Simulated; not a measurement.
## V_H (+1) in a 72-atom cell of MgH2 (P4_2/mnm)

Wanted: the geometry of V_H at charge +1 in MgH2 (P4_2/mnm), and the states that it brings. We take a cell of 72 host atoms with 1 H taken out.

Program: an electronic-structure code. Level of theory: plane-wave PAW DFT, PBEsol and r2SCAN; relaxation and single points of a defect supercell at fixed charge in a uniform background. Results are calculated unless marked as measured.

**1. The starting structure**

The cell holds 71 atoms: 24 Mg and 47 H. Its edges and angles: a = 8.954 Å, b = 8.954 Å, c = 9.023 Å, α = 90.0°, β = 90.0°, γ = 90.0°. It derives from MgH2 (space group P4_2/mnm). Nearest the centre at fractional (0.402, 0.598, 0.500): Mg25 at 1.93 Å, Mg67 at 1.95 Å, Mg61 at 1.95 Å, H47 at 2.48 Å, H15 at 2.74 Å, H70 at 2.74 Å, H9 at 2.74 Å, H64 at 2.74 Å. The cell carries charge +1.

Structure file:

```xyz
71
Lattice="8.9544 0.0000 0.0000 0.0000 8.9544 0.0000 0.0000 0.0000 9.0232" Properties=species:S:1:pos:R:3 pbc="T T T"
Mg    2.2386    2.2386    1.5039
Mg    0.0000    0.0000    0.0000
H     3.1141    3.1141    0.0000
H     3.6017    0.8755    1.5039
H     1.3631    1.3631    0.0000
H     0.8755    3.6017    1.5039
Mg    2.2386    2.2386    4.5116
Mg    0.0000    0.0000    3.0077
H     3.1141    3.1141    3.0077
H     3.6017    0.8755    4.5116
H     1.3631    1.3631    3.0077
H     0.8755    3.6017    4.5116
Mg    2.2386    2.2386    7.5194
Mg    0.0000    0.0000    6.0155
H     3.1141    3.1141    6.0155
H     3.6017    0.8755    7.5194
H     1.3631    1.3631    6.0155
H     0.8755    3.6017    7.5194
Mg    2.2386    6.7158    1.5039
Mg    0.0000    4.4772    0.0000
H     3.1141    7.5913    0.0000
H     3.6017    5.3527    1.5039
H     1.3631    5.8403    0.0000
H     0.8755    8.0789    1.5039
Mg    2.2386    6.7158    4.5116
Mg    0.0000    4.4772    3.0077
H     3.1141    7.5913    3.0077
H     1.3631    5.8403    3.0077
H     0.8755    8.0789    4.5116
Mg    2.2386    6.7158    7.5194
Mg    0.0000    4.4772    6.0155
H     3.1141    7.5913    6.0155
H     3.6017    5.3527    7.5194
H     1.3631    5.8403    6.0155
H     0.8755    8.0789    7.5194
Mg    6.7158    2.2386    1.5039
Mg    4.4772    0.0000    0.0000
H     7.5913    3.1141    0.0000
H     8.0789    0.8755    1.5039
H     5.8403    1.3631    0.0000
H     5.3527    3.6017    1.5039
Mg    6.7158    2.2386    4.5116
Mg    4.4772    0.0000    3.0077
H     7.5913    3.1141    3.0077
H     8.0789    0.8755    4.5116
H     5.8403    1.3631    3.0077
H     5.3527    3.6017    4.5116
Mg    6.7158    2.2386    7.5194
Mg    4.4772    0.0000    6.0155
H     7.5913    3.1141    6.0155
H     8.0789    0.8755    7.5194
H     5.8403    1.3631    6.0155
H     5.3527    3.6017    7.5194
Mg    6.7158    6.7158    1.5039
Mg    4.4772    4.4772    0.0000
H     7.5913    7.5913    0.0000
H     8.0789    5.3527    1.5039
H     5.8403    5.8403    0.0000
H     5.3527    8.0789    1.5039
Mg    6.7158    6.7158    4.5116
Mg    4.4772    4.4772    3.0077
H     7.5913    7.5913    3.0077
H     8.0789    5.3527    4.5116
H     5.8403    5.8403    3.0077
H     5.3527    8.0789    4.5116
Mg    6.7158    6.7158    7.5194
Mg    4.4772    4.4772    6.0155
H     7.5913    7.5913    6.0155
H     8.0789    5.3527    7.5194
H     5.8403    5.8403    6.0155
H     5.3527    8.0789    7.5194
```

Screening for the image-charge correction: ε∞ = (4.16, 4.16, 4.21), ε0 = (11.89, 11.89, 8.50), from a response run on this crystal (DFPT, PBEsol) at that run's own cell.

The cell's shortest repeat is 9.0 Å.

**2. Geometry, PBEsol**

Each atom starts 0.05 Å or so off its site in a random direction: a symmetric start keeps its symmetry, and would miss off-centre moves and Jahn–Teller distortions. Forces are taken at one point at (¼, ¼, ¼). The cell holds 1 electron fewer than the neutral one, with a uniform background that keeps it neutral on the whole.

Contents of qp1.relax/input.yaml:

```yaml
crystal:
  lattice:
    - [4.47718515, 0.0, 0.0]
    - [0.0, 4.47718515, 0.0]
    - [0.0, 0.0, 3.0077407]
  atoms:
    - { symbol: Mg, position: [0.5, 0.5, 0.5] }
    - { symbol: Mg, position: [0.0, 0.0, 0.0] }
    - { symbol: H, position: [0.69554375, 0.69554375, 0.0] }
    - { symbol: H, position: [0.80445625, 0.19554375, 0.5] }
    - { symbol: H, position: [0.30445625, 0.30445625, 0.0] }
    - { symbol: H, position: [0.19554375, 0.80445625, 0.5] }
  supercell: [2, 2, 3]
  defects: [{ vacancy: 27 }]
total_charge: 1
basis:
  ecutwfc: 420
  xc_grid: 2
hamiltonian:
  xc: pbesol
kpoints:
  mp_grid: { grid: [1, 1, 1], shift: [0.25, 0.25, 0.25] }
scf:
  occupations: { method: fixed }
  max_iter: 80
output:
  forces: true
  charged_corrections: { epsilon: [4.16, 4.16, 4.21], static_epsilon: [11.89, 11.89, 8.5] }
relax:
  f_tol: 0.02
  max_steps: 80
  random_displacement: { amplitude: 0.05, seed: 7336 }
checkpoint:
  write: "../qp1.relax.run"
  compress: false
  write_wavefunctions: true
  write_every: 100000
```

Launch:

```bash
> dft run input.yaml --threads 4 --pin off --max-ram 7536MiB --backend cpu --events-out ev --progress --plain --runs-dir out
```

Numbers of over 12 decimals in the logs are rounded to 6 here.

Log:

```text
[... repeated set-up lines and file paths are left out, and long positions are rounded to six places ...]
Engine: dft, aarch64-unknown-linux-gnu
Pseudopotentials: kind: paw
Pseudopotential: Mg, paw, valence charge 10, recommended cutoff 420 eV (normal), Mg.paw
Pseudopotential: H, paw, valence charge 1, recommended cutoff 420 eV (normal), H.paw
Functional definition: PBEsol
  exchange = pbesol_x
  correlation = pbesol_c
Crystal: 71 atoms, lattice volume = 723.489 Å³
Basis set: ecut = 420 eV, 14111 PW (Γ), exchange–correlation on 120×120×128 points (8 copies of the dense FFT grid, shifted against one another)
Bands: 214, of which v1, the nominal top of the filled ones, is band 143 counted from 1 (142 counted from 0)
Symmetry: 1 space group operations
k-points: 1
Non-local potential: Mg, projectors of the file, l = 0: 3, l = 1: 2, l = 2: 1
Non-local potential: H, projectors of the file, l = 0: 2, l = 1: 1
PAW form: soft (Blöchl's): semilocal exchange-correlation on the pseudo side does not see the compensation charge
PAW frozen core: Mg, regenerated for the run's functional, and the local potential with it (the file was generated under x = pbe(κ = 0.804, μ = 0.219515), c = pbe(β = 0.066725))
PAW one-centre angular grid: Mg, 110 points (default); XC on 64 Gauss nodes
PAW one-centre angular grid: H, 110 points (default); XC on 64 Gauss nodes
Initial density: superposition of atomic densities (neutral atoms scaled as one to the charged cell's electrons: chi_scale 0, normalization atom), corrected by the library's trained network
Initial wavefunctions: pseudopotential atomic-orbital guess
Functional: x = pbesol(κ = 0.804, μ = 0.123457), c = pbesol(β = 0.046)
SCF iter   1: F=—  HF=-46640.415182 eV  |F-HF|=—  |Δ(HF+E_count)|=         —  Δρ=1.06e-2  dr2=9.67e-1  ethr=1.77e-3  ⟨swp⟩=5.0  Hψ=604  notcnv=0  defer=68
preconditioner: auto → Resta (q_TF=auto, 2.337 Å⁻¹)  ε∞=2.6  [insulator: Δε(μ)=2.212 eV  Ē_g=10.483 eV  n_scr=170 (ndim 8)  ℏωp=13.4 eV  f_vac=0.000  ε∞_Penn≈2.6]
SCF iter   2: F=—  HF=-46640.118796 eV  |F-HF|=—  |Δ(HF+E_count)|=   2.96e-1  Δρ=4.99e-3  dr2=2.32e-1  ethr=3.38e-4  ⟨swp⟩=2.0  Hψ=224  notcnv=0  defer=69
SCF iter   3: F=—  HF=-46640.034597 eV  |F-HF|=—  |Δ(HF+E_count)|=   8.42e-2  Δρ=7.09e-4  dr2=5.27e-3  ethr=8.12e-5  ⟨swp⟩=4.0  Hψ=201  notcnv=0  defer=69
SCF iter   4: F=—  HF=-46640.035113 eV  |F-HF|=—  |Δ(HF+E_count)|=   5.16e-4  Δρ=1.80e-4  dr2=2.74e-4  ethr=1.84e-6  ⟨swp⟩=2.0  Hψ=335  notcnv=0  defer=69
iter 5 did not close the SCF: its close was put off for the readings that it lacked (scf_convergence_deferred on its scf_iter line)
SCF iter   5: F=-46640.035157 eV  HF=-46640.035156 eV  |F-HF|=1.11e-6  |Δ(HF+E_count)|=   4.33e-5  Δρ=3.46e-5  dr2=9.67e-6  ethr=9.57e-8  ⟨swp⟩=2.0  Hψ=285  notcnv=0  defer=69
SCF iter   6: F=-46640.035159 eV  HF=-46640.035159 eV  |F-HF|=9.05e-8  |Δ(HF+E_count)|=   2.67e-6  Δρ=8.86e-6  dr2=8.65e-7  ethr=3.38e-9  ⟨swp⟩=2.0  Hψ=643  notcnv=0
SCF 1 converged in 6 iterations: F = -46640.035159 eV  dr2 = 8.65e-7
  greatest PAW one-centre occupation: 1.000 electrons in one spin orbital (limit 2), on the Mg atom at site 35 (counted from 0), in its partial waves of l = 0
relax step   1: F+E_penalty+E_count = -46640.03515870 eV  Δ(F+E_penalty+E_count) = +0.000e0 eV  max|allowed force component| = 1.039e0 eV/Å  Δτ_max = 0.0000 Å  (6 SCF iters, dr2 threshold 1.00e-5 eV, accepted)
[... the SCF cycles and remarks between the steps are left out from here to the last step ...]
relax step   2: F+E_penalty+E_count = -46640.89761138 eV  Δ(F+E_penalty+E_count) = -8.625e-1 eV  max|allowed force component| = 2.310e-1 eV/Å  Δτ_max = 0.1948 Å  (5 SCF iters, dr2 threshold 6.75e-5 eV, accepted)
relax step   3: F+E_penalty+E_count = -46641.07306086 eV  Δ(F+E_penalty+E_count) = -1.754e-1 eV  max|allowed force component| = 6.172e-2 eV/Å  Δτ_max = 0.1306 Å  (6 SCF iters, dr2 threshold 3.33e-6 eV, accepted)
SCF iter   1: F=—  HF=-46641.079687 eV  |F-HF|=—  |Δ(HF+E_count)|=         —  Δρ=1.15e-3  dr2=7.57e-3  ethr=2.53e-5  ⟨swp⟩=6.0  Hψ=345  notcnv=0  defer=69
SCF iter   2: F=—  HF=-46641.078439 eV  |F-HF|=—  |Δ(HF+E_count)|=   1.25e-3  Δρ=6.16e-4  dr2=2.23e-3  ethr=2.65e-6  ⟨swp⟩=1.0  Hψ=222  notcnv=0  defer=69
SCF iter   3: F=—  HF=-46641.077974 eV  |F-HF|=—  |Δ(HF+E_count)|=   4.65e-4  Δρ=3.80e-5  dr2=1.01e-5  ethr=7.79e-7  ⟨swp⟩=2.0  Hψ=263  notcnv=0  defer=66
SCF iter   4: F=—  HF=-46641.078348 eV  |F-HF|=—  |Δ(HF+E_count)|=   3.74e-4  Δρ=7.85e-6  dr2=6.18e-7  ethr=3.53e-9  ⟨swp⟩=2.0  Hψ=196  notcnv=0  defer=65
SCF iter   5: F=-46641.078348 eV  HF=-46641.078348 eV  |F-HF|=9.13e-9  |Δ(HF+E_count)|=   3.33e-7  Δρ=1.80e-6  dr2=2.73e-8  ethr=3.50e-11  ⟨swp⟩=4.0  Hψ=645  notcnv=0
SCF 4 converged in 5 iterations: F = -46641.078348 eV  dr2 = 2.73e-8
relax step   4: F+E_penalty+E_count = -46641.07834838 eV  Δ(F+E_penalty+E_count) = -5.288e-3 eV  max|allowed force component| = 6.730e-3 eV/Å  Δτ_max = 0.0269 Å  (5 SCF iters, accepted)
NSCF: frozen V_eff on 1 k-points
the band table was solved once a step of the walk had ended and its energy, with any forces and stress, was formed, with the checks that follow a solve (1033 applications of the Hamiltonian). They found nothing against the state; [...]
SCF converged after 5 iterations
Free energy (F): -46641.078348 eV
Harris-Foulkes:  -46641.078348 eV  (|F-HF|=9.13e-9)
Internal energy: -46641.078348 eV  (E = F + TS)
E sigma→0 (E₀):  -46641.078348 eV
Fermi energy:    1.964214 eV
--- Per-component energies (eV) ---
  E_band       = -8950.413593
  E_kinetic    = 2460.558395
  E_local      = -41344.137377  (includes V_loc(G=0)·N_el)
  E_nonlocal   = 2363.772479
  E_hartree    = 14833.076710
  E_xc         = -1104.249202
  E_vxc        = -1435.080362  (∫ρ·V_xc dr)
  E_paw        = -6766.686280  (= ΣΔE_a)
  E_vpaw       = -661.622449  (= ΣTr[D̂ρ^β])
  E_aug_tail   = -0.059011  (compensation charges beyond the density's cutoff)
  E_ewald      = -17084.766756
  E_core_change = 1.412694  (= ΣΔE_core)
  E_smearing   = -0.000000  (= −TS)
  E_closure    = -0.000000  (closes the sum)
  E_deformation_potential = 10.098137  (in the stress; not in F)
  Σ components = -46641.078348   (vs F -46641.078348, Δ=0.00e0)
--- Forces (eV/Å), atoms counted from 1 ---
  atom   1  Mg     0.00147523    -0.00006453     0.00143831
  atom   2  Mg    -0.00194897     0.00235586    -0.00044703
  [... 6 atoms left out ...]
  atom   9  H     -0.00368075     0.00061214    -0.00070351
  [... 5 atoms left out ...]
  atom  15  H     -0.00311774     0.00123656     0.00086465
  [... 9 atoms left out ...]
  atom  25  Mg     0.00215786     0.00078782     0.00046899
  [... 2 atoms left out ...]
  atom  28  H      0.00217586     0.00055599     0.00284316
  [... 3 atoms left out ...]
  atom  32  H     -0.00108174     0.00017924    -0.00163767
  [... 1 atom left out ...]
  atom  34  H      0.00324456     0.00089072    -0.00227059
  [... 12 atoms left out ...]
  atom  47  H      0.00127782    -0.00132658     0.00111028
  [... 13 atoms left out ...]
  atom  61  Mg     0.00160011    -0.00358099     0.00139040
  [... 5 atoms left out ...]
  atom  67  Mg     0.00029129    -0.00133549    -0.00062996
  [... 2 atoms left out ...]
  atom  70  H     -0.00021135     0.00184947     0.00114480
  [... 1 atom left out ...]
  max |Σ_I F_I| component: 1.14e-4 eV/Å
--- Charged-cell corrections in eV (Makov–Payne, q = +1.000 e, ε = [11.890, 11.890, 8.500]) ---
  F (periodic)     = -46641.078348  (uncorrected; the corrections below are reported, never added to it)
  E_corr1          = +0.211756  (monopole, q²α_M/2ε̄L, of the cell on which ε is isotropic)
  F Makov-Payne    = -46640.866593  (F + E_corr1; no measured alignment; for a localised charge, not one spread in a band: unchecked)
  no potential alignment in this run, which stands beside a crystal: run the host's input off dft write-host-input, and read the two finished runs by dft place-levels (neither reads a slab, a wire or a sheet, whose cell leaves a vacuum)
--- Band table (eV) ---
  k-point 0: bands = ["-71.5995", "-71.5990", "-71.5302", "-71.3240", [... 206 left out ...] "12.8643", "12.8805", "12.9119", "12.9821"]
--- Relaxed structure (4 steps of the walk, 4 accepted, 0 SCFs on fresh bases) ---
  F+E_penalty+E_count = -46641.07834838 eV   max|allowed force component| = 6.730e-3 eV/Å
  atoms:
    - { symbol: Mg, position: [0.248773, 0.250567, 0.166457] }
    - { symbol: Mg, position: [0.007088, -0.006757, 0.000270] }
    [... 6 atoms left out ...]
    - { symbol: H, position: [0.346764, 0.356584, 0.336534] }
    [... 5 atoms left out ...]
    - { symbol: H, position: [0.346369, 0.357377, 0.663723] }
    [... 9 atoms left out ...]
    - { symbol: Mg, position: [0.228517, 0.771476, 0.500208] }
    [... 2 atoms left out ...]
    - { symbol: H, position: [0.160512, 0.646359, 0.341007] }
    [... 3 atoms left out ...]
    - { symbol: H, position: [0.354228, 0.839116, 0.659232] }
    [... 1 atom left out ...]
    - { symbol: H, position: [0.160726, 0.645990, 0.658807] }
    [... 12 atoms left out ...]
    - { symbol: H, position: [0.591654, 0.408813, 0.500170] }
    [... 13 atoms left out ...]
    - { symbol: Mg, position: [0.519086, 0.481275, 0.317433] }
    [... 5 atoms left out ...]
    - { symbol: Mg, position: [0.519301, 0.481197, 0.683006] }
    [... 2 atoms left out ...]
    - { symbol: H, position: [0.643612, 0.653785, 0.663955] }
    [... 1 atom left out ...]
```

Elapsed: 24 s, on 4 threads of Arm Neoverse V1, shared host; peak memory 1.1 GiB.

Step by step:

```tsv
step	energy less that of the first step (eV)	largest force component (eV/Å)
1	0.0000	1.0390
2	-0.8625	0.2310
3	-1.0379	0.0617
4	-1.0432	0.0067
```

The atoms that moved most (Å, from the sites as typed, ahead of the random displacement, the mean shift of all atoms taken out):

```tsv
atom	dx	dy	dz	length
Mg67	0.170	-0.168	0.145	0.280
Mg61	0.168	-0.167	-0.146	0.278
Mg25	-0.195	0.193	0.000	0.274
H29	-0.101	0.108	0.000	0.148
H53	0.055	-0.051	0.126	0.147
H41	0.052	-0.053	-0.126	0.146
H27	0.058	-0.079	0.074	0.122
H34	0.073	-0.055	-0.073	0.117
```

The largest force component ends at 0.0067 eV/Å, within the tolerance of 0.02 eV/Å. The energy fell by 1.04 eV, counted from the randomly displaced start.

Neighbours of the ideal centre at the end:

```tsv
atom	distance (Å)
Mg25	2.200
Mg61	2.213
Mg67	2.217
H47	2.396
H27	2.624
H34	2.630
H32	2.630
H28	2.633
H15	2.658
H64	2.658
H9	2.662
H70	2.667
```

(Part 1 of 2 ends here.)

[Logs are printed without paths, hosts, clocks, repeated set-up lines and the standing remarks that a program may print on its own settings, such as how far it seeks lower states.]

[Hosts, paths, dates, database ids (printed as entryN), source tags and the programs' standing remarks are cut or masked in the printed files.]

[A defect's name tells the site on which it was built; relaxed atoms can leave that site.]

[For some hosts the program warned that the k-mesh of the response run may be too coarse for force constants and the static dielectric constant; such warnings are not shown here.]
